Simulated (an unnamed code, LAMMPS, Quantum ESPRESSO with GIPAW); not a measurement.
# P4Si3Ca10O26: from melt to NMR spectrum, part 3 of 3

LAMMPS, the unnamed code and Quantum ESPRESSO with GIPAW; PBE.

So far. Step 3 (Electric field gradients): The largest coupling is 7.7 MHz, on O31 (bridging P-O-Si).

## 5. Magnetic response

Level of this step: DFT, PBE, plane-wave PAW (pslibrary 1.0.0 recipes), scalar-relativistic, GIPAW shieldings (Quantum ESPRESSO with GIPAW).

Linear response to a magnetic field of long wavelength gives the induced current, and from it the shielding tensor of every atom at once.

nmr.in reads:

```
&inputgipaw
  job = 'nmr'
  prefix = 'x'
  tmp_dir = './tmp/'
  restart_mode = 'from_scratch'
  verbosity = 'low'
  q_gipaw = 0.01
  spline_ps = .true.
  conv_threshold = 1.0d-12
  use_nmr_macroscopic_shape = .false.
  pawproj(1) = .true.
  pawproj(2) = .true.
  pawproj(3) = .true.
  pawproj(4) = .true.
/
```

Started as:

```console
> mpirun -np 4 gipaw.x -in nmr.in > nmr.out
```

The program printed:

```text
[banner, memory and clock lines left out]
[a note of our patched build left out]

     Parallelizing q-star over 1 images

     IMPORTANT: XC functional enforced from input :
     Exchange-correlation= PBE
                           (   1   4   3   4   0   0   0)
     Any further DFT definition will be discarded
     Please, verify this is what you really want

     Check: negative core charge=   -0.000004
[...]
projs nearly linearly dependent: l=0  n1,n2= 1, 2  s=  0.99170024
[...]
alpha_pv=     77.5619 eV

     spline_ps is .false., expect some extrapolation errors

     q-space interpolation up to    60.00 Rydberg

     GIPAW job: nmr
     NMR macroscopic correction: no
[...]
Computing the magnetic susceptibility     isolve=0    ethr=  0.1000E-11
     Starting from scratch
     k-point #    1 of     1      pool #  1

     End of magnetic susceptibility calculation

     f-sum rule (1st term):
          -281.5691          0.1215          0.0874
             0.1198       -281.5987          0.1560
             0.0883          0.1556       -281.6054

     f-sum rule (2nd term):
            -7.4146          0.0117         -0.0042
             0.0112         -7.4167         -0.0056
            -0.0037         -0.0048         -7.3989

     f-sum rule (should be  -288.9716):
          -288.9837          0.1332          0.0832
             0.1310       -289.0154          0.1504
             0.0846          0.1509       -289.0043

[... susceptibilities left out ...]
     Contributions to the NMR chemical shifts: -------------------------------

     Macroscopic shape contribution in ppm:                    0.00
             0.0000          0.0000          0.0000
             0.0000          0.0000          0.0000
             0.0000          0.0000          0.0000

     Core contribution in ppm:

     Atom  1  P   pos: (  0.195605  0.874082  0.403388)  core sigma:         908.79
     Atom  2  P   pos: (  0.792807  0.760466  0.109903)  core sigma:         908.79
     Atom  3  P   pos: (  0.523653  0.339270  0.959240)  core sigma:         908.79
     Atom  4  P   pos: (  0.076636  0.395195  0.811041)  core sigma:         908.79
     Atom  5  Si  pos: (  0.501574  0.449127  0.414710)  core sigma:         837.79
     Atom  6  Si  pos: (  0.750374  0.855626  0.576621)  core sigma:         837.79
     Atom  7  Si  pos: (  0.833274  0.557892  0.387120)  core sigma:         837.79
     Atom  8  Ca  pos: (  0.041288  0.763857  0.763657)  core sigma:        1265.05
     Atom  9  Ca  pos: (  0.693719  0.553568  0.756451)  core sigma:        1265.05
     Atom 10  Ca  pos: (  0.845128  0.215788  0.209742)  core sigma:        1265.05
     Atom 11  Ca  pos: (  0.210377  0.357595  0.264679)  core sigma:        1265.05
     Atom 12  Ca  pos: (  0.505741  0.077903  0.263815)  core sigma:        1265.05
[...]
Atom 17  Ca  pos: (  0.403024  0.678900  0.089845)  core sigma:        1265.05
     Atom 18  O   pos: (  0.167148  0.540133  0.788920)  core sigma:         271.07
     Atom 19  O   pos: (  0.242880  0.828391  0.240781)  core sigma:         271.07
     Atom 20  O   pos: (  0.120677  0.751951  0.498399)  core sigma:         271.07
     Atom 21  O   pos: (  0.963008  0.428414  0.398098)  core sigma:         271.07
     Atom 22  O   pos: (  0.507908  0.513076  0.939306)  core sigma:         271.07
[...]
Atom 43  O   pos: (  0.153519  0.257237  0.728834)  core sigma:         271.07

     Bare contribution in ppm:

     Atom  1  P   pos: (  0.195605  0.874082  0.403388)  bare sigma:         -41.78
[...]
Atom  2  P   pos: (  0.792807  0.760466  0.109903)  bare sigma:         -40.43
[...]
Atom  3  P   pos: (  0.523653  0.339270  0.959240)  bare sigma:         -41.07
[...]
Atom  4  P   pos: (  0.076636  0.395195  0.811041)  bare sigma:         -41.52
[...]
Atom 19  O   pos: (  0.242880  0.828391  0.240781)  Total sigma:          95.19
[...]
O      19    anisotropy:    -51.57    eta:    0.9412
[...]
Atom 20  O   pos: (  0.120677  0.751951  0.498399)  Total sigma:         102.77
[...]
O      20    anisotropy:     48.22    eta:    0.8573
[...]
Atom 21  O   pos: (  0.963008  0.428414  0.398098)  Total sigma:         118.45
[...]
O      21    anisotropy:    -71.38    eta:    0.5778
[...]
Atom 22  O   pos: (  0.507908  0.513076  0.939306)  Total sigma:          81.61
[...]
O      22    anisotropy:     89.74    eta:    0.6335
[...]
Atom 23  O   pos: (  0.806601  0.672039  0.532508)  Total sigma:         167.91
[...]
O      23    anisotropy:     38.99    eta:    0.7745
[...]
Atom 24  O   pos: (  0.729787  0.059515  0.382695)  Total sigma:          81.14
[...]
O      24    anisotropy:   -104.87    eta:    0.7694
[...]
Atom 25  O   pos: (  0.091853  0.116559  0.337260)  Total sigma:          92.10
[...]
O      25    anisotropy:     64.57    eta:    0.4012
[...]
Atom 26  O   pos: (  0.680911  0.457773  0.352800)  Total sigma:         172.04
[...]
O      26    anisotropy:     56.47    eta:    0.3485
[...]
Atom 27  O   pos: (  0.628736  0.798730  0.151462)  Total sigma:         111.79
[...]
O      27    anisotropy:     79.91    eta:    0.6845
[...]
Atom 28  O   pos: (  0.286881  0.850836  0.846087)  Total sigma:        -143.94
[...]
O      28    anisotropy:    133.88    eta:    0.6664
[...]
Atom 29  O   pos: (  0.385850  0.540421  0.303996)  Total sigma:          73.42
[...]
O      29    anisotropy:    106.91    eta:    0.9830
[...]
Atom 30  O   pos: (  0.555922  0.271220  0.804915)  Total sigma:         107.30
[...]
O      30    anisotropy:    109.13    eta:    0.0841
[...]
Atom 31  O   pos: (  0.869967  0.666774  0.242322)  Total sigma:         152.06
[...]
O      31    anisotropy:    109.96    eta:    0.1176
[...]
Atom 32  O   pos: (  0.510134  0.511581  0.584598)  Total sigma:          70.20
[...]
O      32    anisotropy:     94.80    eta:    0.8634
[...]
Atom 33  O   pos: (  0.350168  0.220712  0.075431)  Total sigma:         101.06
[...]
O      33    anisotropy:     64.46    eta:    0.7639
[...]
Atom 34  O   pos: (  0.345015  0.907622  0.488693)  Total sigma:          67.15
[...]
O      34    anisotropy:     21.52    eta:    0.8100
[...]
Atom 35  O   pos: (  0.897836  0.899013  0.093099)  Total sigma:         123.80
[...]
O      35    anisotropy:     70.06    eta:    0.2891
[...]
Atom 36  O   pos: (  0.829989  0.707005  0.931071)  Total sigma:         106.77
[...]
O      36    anisotropy:     59.02    eta:    0.6553
[...]
Atom 37  O   pos: (  0.917102  0.418354  0.767859)  Total sigma:          90.85
[...]
O      37    anisotropy:     66.46    eta:    0.4368
[...]
Atom 38  O   pos: (  0.624646  0.253514  0.108290)  Total sigma:          77.62
[...]
O      38    anisotropy:    102.72    eta:    0.4467
[...]
Atom 39  O   pos: (  0.877963  0.925685  0.686508)  Total sigma:          48.68
[...]
O      39    anisotropy:    145.59    eta:    0.7454
[...]
Atom 40  O   pos: (  0.035374  0.304006  0.022483)  Total sigma:          99.81
[...]
O      40    anisotropy:     80.92    eta:    0.2632
[...]
Atom 41  O   pos: (  0.434474  0.277661  0.414441)  Total sigma:          87.87
[...]
O      41    anisotropy:    -98.85    eta:    0.4385
[...]
Atom 42  O   pos: (  0.591927  0.826298  0.664042)  Total sigma:         105.94
[...]
O      42    anisotropy:     59.24    eta:    0.8427
[...]
Atom 43  O   pos: (  0.153519  0.257237  0.728834)  Total sigma:          97.14
[...]
O      43    anisotropy:    -48.70    eta:    0.6637
[...]
```

This build of gipaw.x prints that it isn't audited and that its numbers are no references by themselves.

The f-sum rule, a check on cutoff and mesh, is missed by at most 0.044 electrons on its diagonal, or 0.001 an atom. Its off-diagonal terms don't vanish on a single k-point.

## 6. NMR parameters atom by atom

A spectrum shows classes of sites and no single atoms, so each atom is labelled by its neighbours.

Reference lines, from the same functional and files: 29Si: δ = (307.6 − σ) / 1.246, zero at TMS, fitted to 11 measured sites in Al2Si2O5(OH)4, Al2SiO5, BaSiO3, Li2Si2O5, LiAlSi2O6, Mg3Si4O10(OH)2, Na2Si2O5, SiO2 and SrLi2SiO4 and others, with a scatter of 1.4 ppm (standard error over the points kept); 31P: δ = (280.8 − σ) / 1.327, zero at 85 % H3PO4, fitted to 6 measured sites in AlPO4, BPO4, CaHPO4·2H2O, GaPO4, Li3PO4 and NH4H2PO4, with a scatter of 0.93 ppm (standard error over the points kept). Those crystals were relaxed in atoms and cell by the unnamed code on the PAW set used for this model (soft_1). The σ that goes into the lines is σ_iso plus the shape term of a spherical sample, 7.6 ppm here. No line is used for 43Ca: fewer than four measured compounds were at hand. The silicon line rests on four-coordinate oxides alone.

The shieldings hold no macroscopic shape term. Neighbours count within bond cut-offs, each next neighbour once, also across a shared edge; Qn counts bridges to any network cation, and angles are those at anions between two network cations; modifiers count anions within a fixed reach (Li 2.6, Na and Ca 3.0, Sr 3.2, Ba 3.4, K 3.45 Å to O), and bonds to H stay out of an anion's mean; (×n) marks like atoms. Qn is a tetrahedron with n bridging anions; a number in brackets is a coordination number. C_Q is for 17O and 43Ca.

| atom | surroundings | further | mean bond (Å) | bridge angle (°) | σ_iso (ppm) | span (ppm) | δ_iso (ppm) | C_Q (MHz) | η_Q |
| --- | --- | --- | --- | --- | --- | --- | --- | --- | --- |
| P1 | Q0 | - | 1.561 | - | 272.3 | 86.8 | 0.7 | - | - |
| P2 | Q1 | next 1 Si | 1.560 | 143 | 287.0 | 93.1 | -10.4 | - | - |
| P3 | Q0 | - | 1.555 | - | 283.6 | 62.4 | -7.9 | - | - |
| P4 | Q0 | - | 1.564 | - | 273.2 | 74.6 | 0.0 | - | - |
| Si5 | Q1 | next 1 Si | 1.647 | 138 | 404.9 | 58.4 | -84.2 | - | - |
| Si6 | Q1 | next 1 Si | 1.662 | 142 | 405.9 | 97.7 | -85.0 | - | - |
| Si7 | Q3 | next 1 P, 2 Si | 1.649 | 141 | 420.6 | 80.0 | -96.8 | - | - |
| Ca8 | Ca[6] | - | 2.446 | - | 1017 | 156 | - | 6.25 | 0.77 |
| Ca9 | Ca[7] | - | 2.481 | - | 1074 | 94 | - | 3.72 | 1.00 |
| Ca10 | Ca[7] | - | 2.536 | - | 1092 | 112 | - | -3.20 | 0.64 |
| Ca11 | Ca[6] | - | 2.473 | - | 1078 | 134 | - | -4.14 | 0.93 |
| Ca12 | Ca[7] | - | 2.437 | - | 1051 | 67 | - | 2.87 | 0.48 |
| Ca13 | Ca[5] | - | 2.347 | - | 1031 | 198 | - | -5.87 | 0.90 |
| Ca14 | Ca[6] | - | 2.441 | - | 1072 | 77 | - | 3.92 | 0.96 |
| Ca15 | Ca[6] | - | 2.364 | - | 1025 | 89 | - | 2.80 | 0.97 |
| Ca16 | Ca[6] | - | 2.397 | - | 1032 | 216 | - | 4.99 | 0.64 |
| Ca17 | Ca[5] | - | 2.345 | - | 1051 | 85 | - | -3.64 | 0.49 |
| O18 | non-bridging P-O | near 2 Ca | 1.535 | - | 109.8 | - | - | -5.65 | 0.10 |
| O19 | non-bridging P-O | near 3 Ca | 1.562 | - | 95.2 | - | - | -5.82 | 0.28 |
| O20 | non-bridging P-O | near 2 Ca | 1.531 | - | 102.8 | - | - | -5.59 | 0.15 |
| O21 | non-bridging Si-O | near 3 Ca | 1.635 | - | 118.5 | - | - | -3.64 | 0.13 |
| O22 | non-bridging P-O | near 2 Ca | 1.564 | - | 81.6 | - | - | -5.84 | 0.30 |
| O23 | bridging Si-O-Si | near 1 Ca | 1.709 | 142 | 167.9 | - | - | -6.20 | 0.53 |
| O24 | non-bridging Si-O | near 2 Ca | 1.639 | - | 81.1 | - | - | -3.45 | 0.16 |
| O25 | non-bridging P-O | near 3 Ca | 1.589 | - | 92.1 | - | - | -5.66 | 0.10 |
| O26 | bridging Si-O-Si | near 1 Ca | 1.672 | 138 | 172.0 | - | - | -5.45 | 0.26 |
| O27 | non-bridging P-O | near 2 Ca | 1.545 | - | 111.8 | - | - | -6.18 | 0.07 |
| O28 | free O | near 5 Ca | 2.406 | - | -143.9 | - | - | 1.06 | 0.60 |
| O29 | non-bridging Si-O | near 2 Ca | 1.642 | - | 73.4 | - | - | -3.12 | 0.15 |
| O30 | non-bridging P-O | near 2 Ca | 1.529 | - | 107.3 | - | - | -5.19 | 0.49 |
| O31 | bridging P-O-Si | - | 1.623 | 143 | 152.1 | - | - | -7.74 | 0.29 |
| O32 | non-bridging Si-O | near 2 Ca | 1.614 | - | 70.2 | - | - | -3.17 | 0.28 |
| O33 | non-bridging P-O | near 3 Ca | 1.579 | - | 101.1 | - | - | -5.50 | 0.17 |
| O34 | non-bridging P-O | near 3 Ca | 1.561 | - | 67.2 | - | - | -5.07 | 0.15 |
| O35 | non-bridging P-O | near 3 Ca | 1.556 | - | 123.8 | - | - | -5.94 | 0.43 |
| O36 | non-bridging P-O | near 2 Ca | 1.539 | - | 106.8 | - | - | -5.87 | 0.27 |
| O37 | non-bridging P-O | near 2 Ca | 1.560 | - | 90.9 | - | - | -5.74 | 0.16 |
| O38 | non-bridging P-O | near 2 Ca | 1.549 | - | 77.6 | - | - | -5.58 | 0.27 |
| O39 | non-bridging Si-O | near 2 Ca | 1.624 | - | 48.7 | - | - | -3.52 | 0.42 |
| O40 | non-bridging P-O | near 3 Ca | 1.577 | - | 99.8 | - | - | -6.02 | 0.07 |
| O41 | non-bridging Si-O | near 3 Ca | 1.640 | - | 87.9 | - | - | -2.25 | 0.38 |
| O42 | non-bridging Si-O | near 3 Ca | 1.633 | - | 105.9 | - | - | -3.30 | 0.70 |
| O43 | non-bridging P-O | near 3 Ca | 1.586 | - | 97.1 | - | - | -5.35 | 0.14 |

Gathered by surroundings (P_Q = |C_Q| (1 + η²/3)^½):

| nucleus | surroundings | atoms | scale | mean (ppm) | range (ppm) | mean P_Q (MHz) |
| --- | --- | --- | --- | --- | --- | --- |
| 29Si | Q1 | 2 | δ_iso | -84.6 | -85.0 to -84.2 | - |
| 29Si | Q3 | 1 | δ_iso | -96.8 | - | - |
| 31P | Q0 | 3 | δ_iso | -2.4 | -7.9 to 0.7 | - |
| 31P | Q1 | 1 | δ_iso | -10.4 | - | - |
| 17O | free O | 1 | σ_iso | -143.9 | - | 1.12 |
| 17O | non-bridging Si-O | 7 | σ_iso | 83.7 | 48.7 to 118.5 | 3.28 |
| 17O | non-bridging P-O | 15 | σ_iso | 97.6 | 67.2 to 123.8 | 5.72 |
| 17O | bridging P-O-Si | 1 | σ_iso | 152.1 | - | 7.85 |
| 17O | bridging Si-O-Si | 2 | σ_iso | 170.0 | 167.9 to 172.0 | 6.00 |
| 43Ca | Ca[5] | 2 | σ_iso | 1041 | 1031 to 1051 | 5.20 |
| 43Ca | Ca[6] | 5 | σ_iso | 1045 | 1017 to 1078 | 4.91 |
| 43Ca | Ca[7] | 3 | σ_iso | 1072 | 1051 to 1092 | 3.56 |

Simulated spectrum: 29Si MAS at 25 kHz, 11.7 T (99.0 MHz), lines broadened by 4 ppm; rigid lattice, with dipolar and J couplings left out.

δ (ppm), intensity and a bar:
```
    -67.7       0.00 
    -69.0       0.00 
    -70.3       0.00 
    -71.6       0.01 
    -72.9       0.01 
    -74.2       0.01 
    -75.6       0.01 
    -76.9       0.02 
    -78.2       0.02 #
    -79.5       0.04 #
    -80.8       0.12 ####
    -82.1       0.36 ###########
    -83.4       0.77 #######################
    -84.6       1.00 ##############################
    -84.7       1.00 ##############################
    -86.0       0.73 ######################
    -87.3       0.33 ##########
    -88.6       0.11 ###
    -89.9       0.05 #
    -91.2       0.04 #
    -92.5       0.05 ##
    -93.8       0.13 ####
    -95.1       0.32 ##########
    -96.4       0.51 ###############
    -96.8       0.52 ################
    -97.7       0.44 #############
    -99.0       0.22 #######
   -100.3       0.08 ##
   -101.7       0.03 #
   -103.0       0.01 
   -104.3       0.01 
   -105.6       0.01 
   -106.9       0.00 
   -108.2       0.00 
   -109.5       0.00 
   -110.8       0.00 
   -112.1       0.00 
   -113.3       0.00
```

Well-separated maxima, weaker and overlapping ones left out (ppm: height): -84.6: 1.00, -96.8: 0.52.

Simulated spectrum: 31P MAS at 30 kHz, 16.4 T (282.9 MHz), lines broadened by 4 ppm; rigid lattice, with dipolar and J couplings left out.

δ (ppm), intensity and a bar:
```
     21.4       0.00 
     16.8       0.00 
     12.3       0.01 
      7.7       0.02 #
      3.2       0.28 ########
      0.2       1.00 ##############################
     -1.3       0.64 ###################
     -5.9       0.31 #########
     -9.3       0.77 #######################
    -10.4       0.69 #####################
    -15.0       0.04 #
    -19.5       0.01 
    -24.0       0.00 
    -28.6       0.00 
    -33.1       0.00 
    -37.7       0.00 
    -42.2       0.00 
    -46.7       0.00 
    -51.3       0.00 
    -55.8       0.00 
    -60.4       0.00 
    -64.9       0.00 
    -69.4       0.00 
    -74.0       0.00 
    -78.5       0.00 
    -83.1       0.00 
    -87.6       0.00 
    -92.1       0.00 
    -96.7       0.00 
   -101.2       0.00 
   -105.8       0.00 
   -110.3       0.00 
   -114.8       0.00 
   -119.4       0.00 
   -123.9       0.00 
   -128.5       0.00 
   -133.0       0.00 
   -137.2       0.00
```

Well-separated maxima, weaker and overlapping ones left out (ppm: height): 0.2: 1.00, -9.3: 0.77. Spinning sidebands lie 106 ppm apart.

## 7. Beside measured glasses

The compositions differ from the model's, so these are comparisons of like units and no test of the model as a whole.

| nucleus | unit | quantity | model, mean | atoms | measured | in | source |
| --- | --- | --- | --- | --- | --- | --- | --- |
| 29Si | Q1 | δ_iso | -84.6 ppm | 2 | -75 ppm | CaO–SiO2−(P2O5) glasses | “Local structures of mesoporous bioactive glasses and their surface alterations in vitro: inferences from solid-state nuclear magnetic resonance” (2012; pmc:3270387), quoting earlier work |
| 29Si | Q3 | δ_iso | -96.8 ppm | 1 | -90 ppm | CaO–SiO2−(P2O5) glasses | “Local structures of mesoporous bioactive glasses and their surface alterations in vitro: inferences from solid-state nuclear magnetic resonance” (2012; pmc:3270387), quoting earlier work |
| 31P | Q0 | δ_iso | -2.4 ppm | 3 | 9 ppm | 46.1SiO2-26.9CaO-24.4Na2O-2.6P2O5 (BG45S5) | “Comprehensive in vitro and in vivo studies of novel melt-derived Nb-substituted 45S5 bioglass reveal its enhanced bioactive properties for bone healing” (2018; pmc:6109119) |

## 8. Outcome

```yaml
non_bridging_anions_per_network_cation: 3.14
29si_in_q1: 2 atoms, mean δ_iso -84.6 ppm
29si_in_q3: 1 atom, mean δ_iso -96.8 ppm
31p_in_q0: 3 atoms, mean δ_iso -2.4 ppm
31p_in_q1: 1 atom, mean δ_iso -10.4 ppm
17o_free_o: 1 atom, mean σ_iso -143.9 ppm, mean P_Q 1.12 MHz
17o_non_bridging_si_o: 7 atoms, mean σ_iso 83.7 ppm, mean P_Q 3.28 MHz
17o_non_bridging_p_o: 15 atoms, mean σ_iso 97.6 ppm, mean P_Q 5.72 MHz
17o_bridging_p_o_si: 1 atom, mean σ_iso 152.1 ppm, mean P_Q 7.85 MHz
17o_bridging_si_o_si: 2 atoms, mean σ_iso 170.0 ppm, mean P_Q 6.00 MHz
43ca_ca_with_5_neighbours: 2 atoms, mean σ_iso 1041 ppm, mean P_Q 5.20 MHz
43ca_ca_with_6_neighbours: 5 atoms, mean σ_iso 1045 ppm, mean P_Q 4.91 MHz
43ca_ca_with_7_neighbours: 3 atoms, mean σ_iso 1072 ppm, mean P_Q 3.56 MHz
```

The 43 atoms fall into 12 classes of surroundings; 29Si covers δ_iso -96.8 to -84.2 ppm over Q1 and Q3. The mean 29Si shift falls with the number of bridging anions, by 6 ppm per bridge from Q1 to Q3, the order on which Qn assignments rest, though with so few atoms angles weigh in as well. The mean 31P shift falls with the number of bridging anions, by 8 ppm per bridge from Q0 to Q1, the order on which Qn assignments rest, though with so few atoms angles weigh in as well. Non-bridging oxygens have smaller couplings than bridging ones (mean P_Q 4.9 against 6.6 MHz), as their bonds to the modifiers are more ionic. The 43Ca shift (read from the shieldings) falls as the mean bond lengthens (correlation -0.71 over 10 atoms). The cell shrank by 0.5 % in volume. Of the shifts compared, 31P in Q0 lies farthest from the measured value, by 11.4 ppm, and 29Si in Q3 nearest, by 6.8 ppm. The shares of structural units belong to this one small cell, cooled at 50 K/ps, and are not those of a real glass; strain and the lack of motion tend to raise C_Q of tetrahedral and modifier sites. With so few bridging anions this composition lies at or beyond the edge of glass formation, so the cell is a disordered model more than a glass that can be cast. In tests on four oxide crystals this set-up gave field gradients 4 to 9 % above those of a second PAW code at oxygen, and 6 % below at Al in corundum. Semilocal functionals place the empty d states of Ca too low, which deshields neighbouring O and F too much. The response used a single k-point, (¼, ¼, ¼). In tests on three oxide cells of about 25 atoms that left errors of 1 to 3.5 ppm on Si and Al, under 1 ppm on B, Li and H and 5 to 12 ppm on O (r.m.s., against a shifted 2×2×2 mesh); other nuclei were not tested. Spans missed by up to 10 ppm on Si and Al and by tens of ppm on O, so none are given for anions.

[Banner, clock, file and message-heading lines were taken out of the pw.x and gipaw.x logs.]

[Logs are printed without paths, hosts, clocks, repeated set-up lines and the standing remarks that a program may print on its own settings, such as how far it seeks lower states.]

[Hosts, paths, dates, database ids (printed as entryN), source tags and the programs' standing remarks are cut or masked in the printed files.]

[Where a shifted k mesh is named, it is that of the shielding runs; field gradients and relaxations by the unnamed code can have run on the unshifted mesh.]

[This study's Quantum ESPRESSO runs used a patched development version (8.0dev).]
